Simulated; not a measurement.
# FeH2S2 (model structure): convergence and level of theory in optics

How far do the settings move the optical read-outs of FeH2S2 (model structure)? The cell was made here by substitution or stacking, whether or not such a phase is known.

Method: DFT, PBE+U, plane-wave PAW, default files, scalar-relativistic, independent-particle optical response without local fields.

This is a report of a sequence of runs, with most program output left out.

### 1. The starting structure

The cell holds 5 atoms: 1 Fe, 2 S and 2 H. Its edges and angles: a = 4.023 Å, b = 4.023 Å, c = 33.407 Å, α = 90.0°, β = 90.0°, γ = 59.8°. All O replaced by S in a single layer of FeH2O2. Vacuum lies along c. The height across the vacuum is the one that the program set for its solve, not the one typed.

### 2. Relaxation

The structure was built or cut out here, so it is relaxed before any spectrum is computed.

This step: DFT, PBE+U, plane-wave PAW, default files, scalar-relativistic, relaxation.

Contents of input.yaml:

```yaml
crystal:
  lattice:
    - [4.02345967, 0.0, 0.0]
    - [2.02247125, 3.47819461, 0.0]
    - [0.0, 0.0, 19.952505]
  atoms:
    - { symbol: Fe, position: [0.31805326, 0.33294726, 0.5], spin: 3.0 }
    - { symbol: S, position: [0.0, 0.0, 0.56324815] }
    - { symbol: S, position: [0.65100051, 0.65100051, 0.43675185] }
    - { symbol: H, position: [0.08579636, 0.91255936, 0.62037655] }
    - { symbol: H, position: [0.73844115, 0.56520415, 0.37962345] }
  periodic: [true, true, false]
magnetization:
  spin_polarized: true
kpoints:
  mp_grid: { grid: [8, 8, 1] }
scf:
  occupations: { method: fermi_dirac, width: 0.05 }
hamiltonian:
  xc: pbe
  pseudopotentials: { kind: paw }
  hubbard: [{ species: Fe, l: d, u_eff: 5.3 }]
output:
  forces: true
  stress: true
relax:
  f_tol: 0.02
  max_steps: 50
  cell: {}
```

Started as:

```bash
$ dft run input.yaml --threads 4 --pin off --max-ram 8192MiB --backend cpu --events-out ev --progress --plain --runs-dir out
```

It took 4.3 min on 4 threads of Intel Xeon Platinum 8375C at 2.90GHz (Ice Lake), shared host; peak memory 1.8 GiB.

With the open boundary the program solves in a cell lengthened to 33.4 Å along the normal; volumes below are of that cell.

Step by step:

```csv
step,energy less that of the first step (eV),largest force component (eV/Å),volume (Å³)
1,0.0000,6.1768,467.51
2,-0.8850,0.9958,463.89
3,-0.7262,2.0223,461.46
4,-0.9298,0.3679,458.74
5,-0.9427,0.1794,454.78
6,-0.9475,0.1255,452.95
7,-0.9510,0.1156,451.63
8,-0.9589,0.0343,452.08
9,-0.9606,0.0560,450.42
10,-0.9621,0.0324,448.76
11,-0.9629,0.0149,449.71
12,-0.9628,0.0229,450.14
13,-0.9631,0.0011,449.89
14*,-0.9616,0.0009,449.89
14*,-0.9616,0.0009,449.89
```

Relaxation steps marked * repeat the geometry before them on a plane-wave basis chosen anew for their cell, so energy and pressure can jump there. Relaxation steps 3, 12 were tried and not accepted.

```csv
cell as run,before,after,change
a (Å),4.023,3.875,-3.7 %
b (Å),4.023,3.875,-3.7 %
γ (°),59.82,63.72,+6.5 %
```

The atoms that moved most (Å, along periodic axes as changes of fractional coordinates times the final cell, across vacuum about the mean position):

```csv
atom,dx,dy,dz,length
H4,0.013,0.260,0.146,0.299
H5,-0.232,0.120,-0.146,0.299
S2,-0.017,-0.167,-0.046,0.174
S3,0.152,-0.069,0.046,0.174
Fe1,0.083,-0.145,0.000,0.167
```

The relaxed structure:

```cif
data_structure
_symmetry_space_group_name_H-M 'P 1'
_symmetry_Int_Tables_number 1
_cell_length_a 3.8754
_cell_length_b 3.8754
_cell_length_c 33.4073
_cell_angle_alpha 90.000
_cell_angle_beta 90.000
_cell_angle_gamma 63.724
_cell_volume 449.89
loop_
_atom_site_label
_atom_site_type_symbol
_atom_site_fract_x
_atom_site_fract_y
_atom_site_fract_z
_atom_site_occupancy
Fe1 Fe 0.35880 0.29220 0.29863 1
S2 S 0.01837 0.95194 0.33501 1
S3 S 0.69906 0.63263 0.26224 1
H4 H 0.05366 0.98760 0.37490 1
H5 H 0.66340 0.59734 0.22235 1
```

The relaxation ends with a largest force component of 9.2e-4 eV/Å.

### 3. Spectrum

With the density converged, the vertical transitions are summed over the zone.

This step: DFT, PBE+U, plane-wave PAW, default files, scalar-relativistic, independent-particle optical response without local fields.

input.yaml, the sections that differ from step 2:

```yaml
crystal:
  lattice:
    - [3.873142168, -0.1319008188, 0.0]
    - [1.8328857674, 3.4145508993, 0.0]
    - [0.0, 0.0, 20.1]
  atoms:
    - { symbol: Fe, position: [0.3588043427, 0.2921961693, 0.5], spin: 3.0 }
    - { symbol: S, position: [0.0183689755, -0.0480566799, 0.5604805837] }
    - { symbol: S, position: [0.6990571919, 0.6326315365, 0.4395194163] }
    - { symbol: H, position: [0.0536557729, 0.987595515, 0.6267688355] }
    - { symbol: H, position: [0.663404997, 0.5973447391, 0.3732311645] }
scf:
  occupations: { method: gaussian, width: 0.02 }
output:
  optics:
    e_range: [0, 20]
    de: 0.05
    sigma: 0.1
    nscf_kmesh: { grid: [12, 12, 1] }
    bands: { spectra_wanted_up_to: 20 }
# magnetization, kpoints, hamiltonian: as in step 2
# relax: removed
```

Run time: 1.9 min. Hardware: 4 threads; peak memory 2.8 GiB.

This step gave:

```
magnetization                                         : 4 μB
absolute magnetization                                : 4.018 μB
site moments                                          : 3.611, 0.01776, 0.01776, 0.003512, 0.003512 μB
static polarisability along x                         : 1.825 Å
onset (0.5 % absorbance, or the direct gap if higher) : 3.335 eV
strongest absorbance peak                             : 6.886 eV
peak absorbance                                       : 12.70 %
least direct gap on the mesh                          : 3.012 eV
bands summed                                          : 104
spectra valid up to                                   : 26.70 eV
program's estimate of the k-sum error in Im epsilon   : 0.07 %
electrons in the f-sum                                : 17.58
```

The absorbance of the free sheet has structure finer than the step of the table below, so its rows give means over 0.5 eV, whole bins alone (the curve runs from 0 to 20 eV). Peaks (eV: height): E ∥ x 4.40: 7.80, 6.90: 12.7, 8.20: 11.8; E ∥ y 4.85: 6.45, 6.90: 12.3, 7.45: 13.4, 10.20: 9.48.

The absorbance of the free sheet by photon energy; means over each step:

```csv
photon energy (eV),E ∥ x (%),E ∥ y (%)
2.5,0,0
3.0,0.0908,0.113
3.5,1.86,2.06
4.0,5.09,4.24
4.5,6.54,5.44
5.0,6.11,5.52
5.5,5.73,5.89
6.0,8.30,9.05
6.5,10.8,11.5
7.0,11.6,11.6
7.5,10.4,11.5
8.0,10.4,10.7
8.5,9.92,10.2
9.0,9.55,9.40
9.5,9.37,8.37
10.0,9.45,9.14
10.5,8.87,9.08
11.0,7.17,7.67
11.5,6.25,7.32
12.0,6.77,6.72
12.5,6.60,6.59
13.0,6.56,6.37
13.5,7.16,6.93
14.0,5.83,5.70
14.5,4.98,4.79
15.0,4.00,4.00
15.5,3.73,3.84
16.0,3.50,3.45
16.5,3.28,3.39
17.0,3.28,3.11
17.5,2.91,2.82
18.0,2.59,2.54
18.5,2.23,2.14
19.0,2.07,2.01
19.5,1.78,1.73
```

### 4. Biaxial strain, x +6.0 %, y +6.0 %

How does the response follow a deformation of the cell?

input.yaml, the sections that differ from step 3:

```yaml
crystal:
  lattice:
    - [4.1055306981, -0.139814868, 0.0]
    - [1.9428589134, 3.6194239532, 0.0]
    - [0.0, 0.0, 20.1]
  atoms:
    - { symbol: Fe, position: [0.3588043427, 0.2921961693, 0.5], spin: 3.0 }
    - { symbol: S, position: [0.0183689755, -0.0480566799, 0.5604805837] }
    - { symbol: S, position: [0.6990571919, 0.6326315365, 0.4395194163] }
    - { symbol: H, position: [0.0536557729, 0.987595515, 0.6267688355] }
    - { symbol: H, position: [0.663404997, 0.5973447391, 0.3732311645] }
kpoints:
  mp_grid: { grid: [7, 7, 1] }
output:
  optics:
    e_range: [0, 20]
    de: 0.05
    sigma: 0.1
    nscf_kmesh: { grid: [10, 10, 1] }
    bands: { spectra_wanted_up_to: 20 }
# magnetization, scf, hamiltonian: as in step 3
```

Elapsed: 1.8 min, on 4 threads; peak memory 2.7 GiB; 7.1 min of CPU time.

This step gave:

| Item | Value |
| --- | --- |
| magnetization | 4.000 μB |
| site moments | 3.695, 0.01275, 0.01275, 0.002367, 0.002367 μB |
| static polarisability along x | 1.757 Å |
| onset (0.5 % absorbance, or the direct gap if higher) | 3.186 eV |
| strongest absorbance peak | 6.573 eV |
| peak absorbance | 11.12 % |
| least direct gap on the mesh | 3.035 eV |
| bands summed | 111 |
| spectra valid up to | 27.31 eV |
| program's estimate of the k-sum error in Im epsilon | 0.09 % |
| electrons in the f-sum | 17.57 |

The atoms keep their fractional positions in the strained cell; they aren't relaxed.

The absorbance of the free sheet, E ∥ x has structure finer than the step of the table below, so its rows give means over 0.5 eV, whole bins alone (the curve runs from 0 to 20 eV). Peaks (eV: height): base run 4.40: 7.80, 6.90: 12.7, 8.20: 11.8; biaxial strain, x +6.0 %, y +6.0 % 4.50: 9.59, 5.70: 11.0, 6.55: 11.1, 8.45: 9.26, 13.25: 6.79.

The runs together, line E ∥ x. Absorbance of the free sheet, E ∥ x against photon energy; means over each step:

```csv
photon energy (eV),base run (%),"biaxial strain, x +6.0 %, y +6.0 % (%)"
2.5,0,0
3.0,0.0908,0.185
3.5,1.86,2.99
4.0,5.09,4.52
4.5,6.54,8.37
5.0,6.11,5.22
5.5,5.73,8.18
6.0,8.30,8.43
6.5,10.8,9.60
7.0,11.6,9.54
7.5,10.4,7.95
8.0,10.4,8.04
8.5,9.92,8.51
9.0,9.55,7.84
9.5,9.37,7.90
10.0,9.45,7.75
10.5,8.87,6.81
11.0,7.17,5.01
11.5,6.25,5.71
12.0,6.77,6.31
12.5,6.60,6.13
13.0,6.56,6.43
13.5,7.16,5.91
14.0,5.83,4.69
14.5,4.98,4.00
15.0,4.00,3.63
15.5,3.73,3.46
16.0,3.50,3.36
16.5,3.28,3.35
17.0,3.28,2.82
17.5,2.91,2.40
18.0,2.59,2.18
18.5,2.23,1.98
19.0,2.07,1.77
19.5,1.78,1.54
```

The static polarisability goes from 1.82 to 1.76 Å, the least direct gap goes from 3.01 to 3.03 eV, the onset goes from 3.33 to 3.19 eV and the strongest peak goes from 6.89 to 6.57 eV, at about the same cost.

### 5. Settings drawn wide

A run with unusual but legal settings.

input.yaml: that of step 4 with these lines changed.

```diff
@@ -2,4 +2,4 @@
   lattice:
-    - [4.1055306981, -0.139814868, 0.0]
-    - [1.9428589134, 3.6194239532, 0.0]
+    - [3.873142168, -0.1319008188, 0.0]
+    - [1.8328857674, 3.4145508993, 0.0]
     - [0.0, 0.0, 20.1]
@@ -14,5 +14,7 @@
 kpoints:
-  mp_grid: { grid: [7, 7, 1] }
+  mp_grid: { grid: [8, 8, 1], shift: [0.5, 0.5, 0.0] }
 scf:
   occupations: { method: gaussian, width: 0.02 }
+  eigensolver: { kind: davidson }
+  initial_density: { chi_scale: 0.3 }
 hamiltonian:
@@ -26,3 +28,5 @@
     sigma: 0.1
-    nscf_kmesh: { grid: [10, 10, 1] }
+    nscf_kmesh: { grid: [12, 12, 1] }
     bands: { spectra_wanted_up_to: 20 }
+basis:
+  precision: f64
```

The job ended after 1.9 min (4 threads; peak memory 2.8 GiB).

This step gave:

```
magnetization                                         : 4 μB
site moments                                          : 3.611, 0.01775, 0.01775, 0.003512, 0.003512 μB
static polarisability along x                         : 1.825 Å
onset (0.5 % absorbance, or the direct gap if higher) : 3.335 eV
strongest absorbance peak                             : 6.886 eV
peak absorbance                                       : 12.70 %
least direct gap on the mesh                          : 3.012 eV
bands summed                                          : 104
spectra valid up to                                   : 26.70 eV
program's estimate of the k-sum error in Im epsilon   : 0.07 %
electrons in the f-sum                                : 17.58
```

The absorbance of the free sheet, E ∥ x has structure finer than the step of the table below, so its rows give means over 0.5 eV, whole bins alone (the curve runs from 0 to 20 eV). Peaks (eV: height): base run 4.40: 7.80, 6.90: 12.7, 8.20: 11.8; settings drawn wide 4.40: 7.80, 6.90: 12.7, 8.20: 11.8.

The runs together, line E ∥ x. Absorbance of the free sheet, E ∥ x against photon energy; means over each step:

```csv
photon energy (eV),base run (%),settings drawn wide (%)
2.5,0,0
3.0,0.0908,0.0908
3.5,1.86,1.86
4.0,5.09,5.09
4.5,6.54,6.54
5.0,6.11,6.11
5.5,5.73,5.73
6.0,8.30,8.30
6.5,10.8,10.8
7.0,11.6,11.6
7.5,10.4,10.4
8.0,10.4,10.4
8.5,9.92,9.92
9.0,9.55,9.55
9.5,9.37,9.37
10.0,9.45,9.45
10.5,8.87,8.87
11.0,7.17,7.17
11.5,6.25,6.25
12.0,6.77,6.77
12.5,6.60,6.60
13.0,6.56,6.56
13.5,7.16,7.16
14.0,5.83,5.83
14.5,4.98,4.98
15.0,4.00,4.00
15.5,3.73,3.73
16.0,3.50,3.50
16.5,3.28,3.28
17.0,3.28,3.28
17.5,2.91,2.91
18.0,2.59,2.59
18.5,2.23,2.23
19.0,2.07,2.07
19.5,1.78,1.78
```

The static polarisability stays at 1.82 Å, the least direct gap stays at 3.01 eV, the onset stays at 3.33 eV and the strongest peak stays at 6.89 eV, at about the same cost.

### 6. One more variant

In this try the input is made faulty on purpose, to show what that does.

input.yaml: that of step 5 with these lines changed.

```diff
@@ -14,7 +14,6 @@
 kpoints:
-  mp_grid: { grid: [8, 8, 1], shift: [0.5, 0.5, 0.0] }
+  mp_grid: { grid: [8, 8, 1] }
 scf:
   occupations: { method: gaussian, width: 0.02 }
-  eigensolver: { kind: davidson }
-  initial_density: { chi_scale: 0.3 }
+  max_iter: 60
 hamiltonian:
@@ -30,3 +29,2 @@
     bands: { spectra_wanted_up_to: 20 }
-basis:
-  precision: f64
+    scheme: tetrahedron
```

Run time: 0.02 s. Hardware: 4 threads; peak memory 0.032 GiB.

The run ended with an error.

The program's message: “Error: YAML parse error: error: line 30 column 5: unknown variant `tetrahedron`, expected one of fermi_dirac, gaussian, methfessel_paxton”

The change that led to it: output.optics.scheme = "tetrahedron".

The base run's input doesn't have this fault.

### 7. Functional LDA

The cell stays as it is, so only the potential changes with the functional.

This step: DFT, LDA+U, plane-wave PAW, default files, scalar-relativistic, independent-particle optical response without local fields.

input.yaml: that of step 6 with these lines changed.

```diff
@@ -17,5 +17,4 @@
   occupations: { method: gaussian, width: 0.02 }
-  max_iter: 60
 hamiltonian:
-  xc: pbe
+  xc: lda
   pseudopotentials: { kind: paw }
@@ -29,2 +28 @@
     bands: { spectra_wanted_up_to: 20 }
-    scheme: tetrahedron
```

The job ended after 1.9 min (4 threads; peak memory 2.8 GiB; 7.6 min of CPU time).

Numbers from this step:

| Item | Value |
| --- | --- |
| absolute magnetization | 4.011 μB |
| site moments | 3.577, 0.02012, 0.02012, 0.003592, 0.003592 μB |
| static polarisability along x | 1.994 Å |
| onset (0.5 % absorbance, or the direct gap if higher) | 3.040 eV |
| strongest absorbance peak | 6.687 eV |
| peak absorbance | 13.02 % |
| least direct gap on the mesh | 2.902 eV |
| spectra valid up to | 26.62 eV |
| program's estimate of the k-sum error in Im epsilon | 0.06 % |

The absorbance of the free sheet, E ∥ x has structure finer than the step of the table below, so its rows give means over 0.5 eV, whole bins alone (the curve runs from 0 to 20 eV). Peaks (eV: height): base run 4.40: 7.80, 6.90: 12.7, 8.20: 11.8; functional LDA 4.10: 8.44, 6.70: 13.0, 8.00: 11.8, 13.40: 7.23.

The runs together, line E ∥ x. Table of absorbance of the free sheet, E ∥ x by photon energy; means over each step:

```csv
photon energy (eV),base run (%),functional LDA (%)
2.5,0,3.9e-5
3.0,0.0908,0.619
3.5,1.86,3.64
4.0,5.09,6.87
4.5,6.54,6.90
5.0,6.11,5.90
5.5,5.73,5.33
6.0,8.30,9.36
6.5,10.8,11.8
7.0,11.6,10.9
7.5,10.4,9.81
8.0,10.4,10.9
8.5,9.92,9.50
9.0,9.55,9.61
9.5,9.37,9.24
10.0,9.45,9.29
10.5,8.87,8.62
11.0,7.17,6.51
11.5,6.25,5.97
12.0,6.77,6.61
12.5,6.60,6.56
13.0,6.56,6.56
13.5,7.16,6.77
14.0,5.83,5.50
14.5,4.98,4.56
15.0,4.00,3.77
15.5,3.73,3.55
16.0,3.50,3.29
16.5,3.28,3.20
17.0,3.28,3.10
17.5,2.91,2.97
18.0,2.59,2.46
18.5,2.23,2.12
19.0,2.07,2.01
19.5,1.78,1.75
```

The static polarisability goes from 1.82 to 1.99 Å, the least direct gap goes from 3.01 to 2.90 eV, the onset goes from 3.33 to 3.04 eV and the strongest peak goes from 6.89 to 6.69 eV, at about the same cost.

### 8. Line width, 0.03 eV

The broadening is typed; it stands in for lifetimes and for the finite mesh, and it sets peak heights.

This step: DFT, PBE+U, plane-wave PAW, default files, scalar-relativistic, independent-particle optical response without local fields.

input.yaml: that of step 7 with these lines changed.

```diff
@@ -18,3 +18,3 @@
 hamiltonian:
-  xc: lda
+  xc: pbe
   pseudopotentials: { kind: paw }
@@ -25,3 +25,3 @@
     de: 0.05
-    sigma: 0.1
+    sigma: 0.03
     nscf_kmesh: { grid: [12, 12, 1] }
```

Wall time 2 min (4 threads); peak memory 2.8 GiB.

Read-outs, printed or worked out from the files:

* absolute magnetization: 4.018 μB
* site moments: 3.611, 0.01776, 0.01776, 0.003512, 0.003512 μB
* static polarisability along x: 1.825 Å
* onset (0.5 % absorbance, or the direct gap if higher): 3.368 eV
* strongest absorbance peak: 6.871 eV
* peak absorbance: 13.72 %
* least direct gap on the mesh: 3.012 eV
* bands summed: 103
* spectra valid up to: 26.68 eV
* program's estimate of the k-sum error in Im epsilon: 0.26 %
* electrons in the f-sum: 17.56

The absorbance of the free sheet, E ∥ x has structure finer than the step of the table below, so its rows give means over 1 eV, whole bins alone (the curve runs from 0 to 20 eV). Peaks (eV: height): base run 4.4: 7.80, 6.9: 12.7, 8.2: 11.8; line width, 0.03 eV 6.2: 12.4, 6.5: 12.2, 6.8: 13.6, 7.5: 12.4, 8.2: 12.6, 8.9: 10.9, 9.8: 10.7.

The runs together, line E ∥ x. The absorbance of the free sheet, E ∥ x by photon energy; means over each step:

```csv
photon energy (eV),base run (%),"line width, 0.03 eV (%)"
2,0,0
3,0.240,0.226
4,5.05,5.10
5,6.04,6.04
6,8.13,8.05
7,11.3,11.3
8,10.2,10.2
9,9.53,9.52
10,9.31,9.30
11,7.29,7.28
12,6.70,6.71
13,6.64,6.63
14,6.05,6.05
15,4.12,4.12
16,3.47,3.47
17,3.18,3.18
18,2.60,2.60
19,2.03,2.03
```

The static polarisability stays at 1.82 Å, the least direct gap stays at 3.01 eV, the onset goes from 3.33 to 3.37 eV and the strongest peak goes from 6.89 to 6.87 eV, at about the same cost.

### 9. Cost and result

Missteps, static runs and runs along another axis are left out of this table.

Times are for 4 threads of Intel Xeon Platinum 8375C at 2.90GHz (Ice Lake), shared host. The runs compared:

```csv
no.,run,static polarisability along x (Å),"onset (0.5 % absorbance, or the direct gap if higher) (eV)",strongest absorbance peak (eV),least direct gap on the mesh (eV),time,memory (GiB)
1,spectrum,1.825,3.335,6.886,3.012,1.9 min,2.8
2,"biaxial strain, x +6.0 %, y +6.0 %",1.757,3.186,6.573,3.035,1.8 min,2.7
3,settings drawn wide,1.825,3.335,6.886,3.012,1.9 min,2.8
4,functional LDA,1.994,3.040,6.687,2.902,1.9 min,2.8
5,"line width, 0.03 eV",1.825,3.368,6.871,3.012,2 min,2.8
```

### 10. Summary of results

```json
{
 "static polarisability along x": "1.82 Å",
 "onset (0.5 % absorbance, or the direct gap if higher)": "3.33 eV",
 "strongest absorbance peak": "6.89 eV",
 "peak absorbance": "12.7 %"
}
```

**Reading.** The static polarisability, missteps apart, moves most in “functional LDA” (+9 %) and “biaxial strain, x +6.0 %, y +6.0 %” (-4 %). It changes by under 1 % in “line width, 0.03 eV” and “settings drawn wide”. In the base run the highest peak of the absorbance is 12.7 % of normally incident light, at 6.89 eV (E ∥ x, up to 20 eV). Across the runs of step 9 the static polarisability along x runs from 1.76 Å (biaxial strain, x +6.0 %, y +6.0 %) to 1.99 Å (functional LDA). Excitons and phonon-assisted transitions are missing, and so are local fields. In the base run ε includes the program's bounded estimate of what the bands above those summed add. The magnetic state comes from one start and need not be the lowest. In the base run the cell is 20.1 Å high, and the in-plane polarisability is (ε − 1) times that height over 4π; a run in another cell uses its own height.

[Logs are printed without paths, hosts, clocks, repeated set-up lines and the standing remarks that a program may print on its own settings, such as how far it seeks lower states.]

[Hosts, paths, dates, database ids (printed as entryN), source tags and the programs' standing remarks are cut or masked in the printed files.]
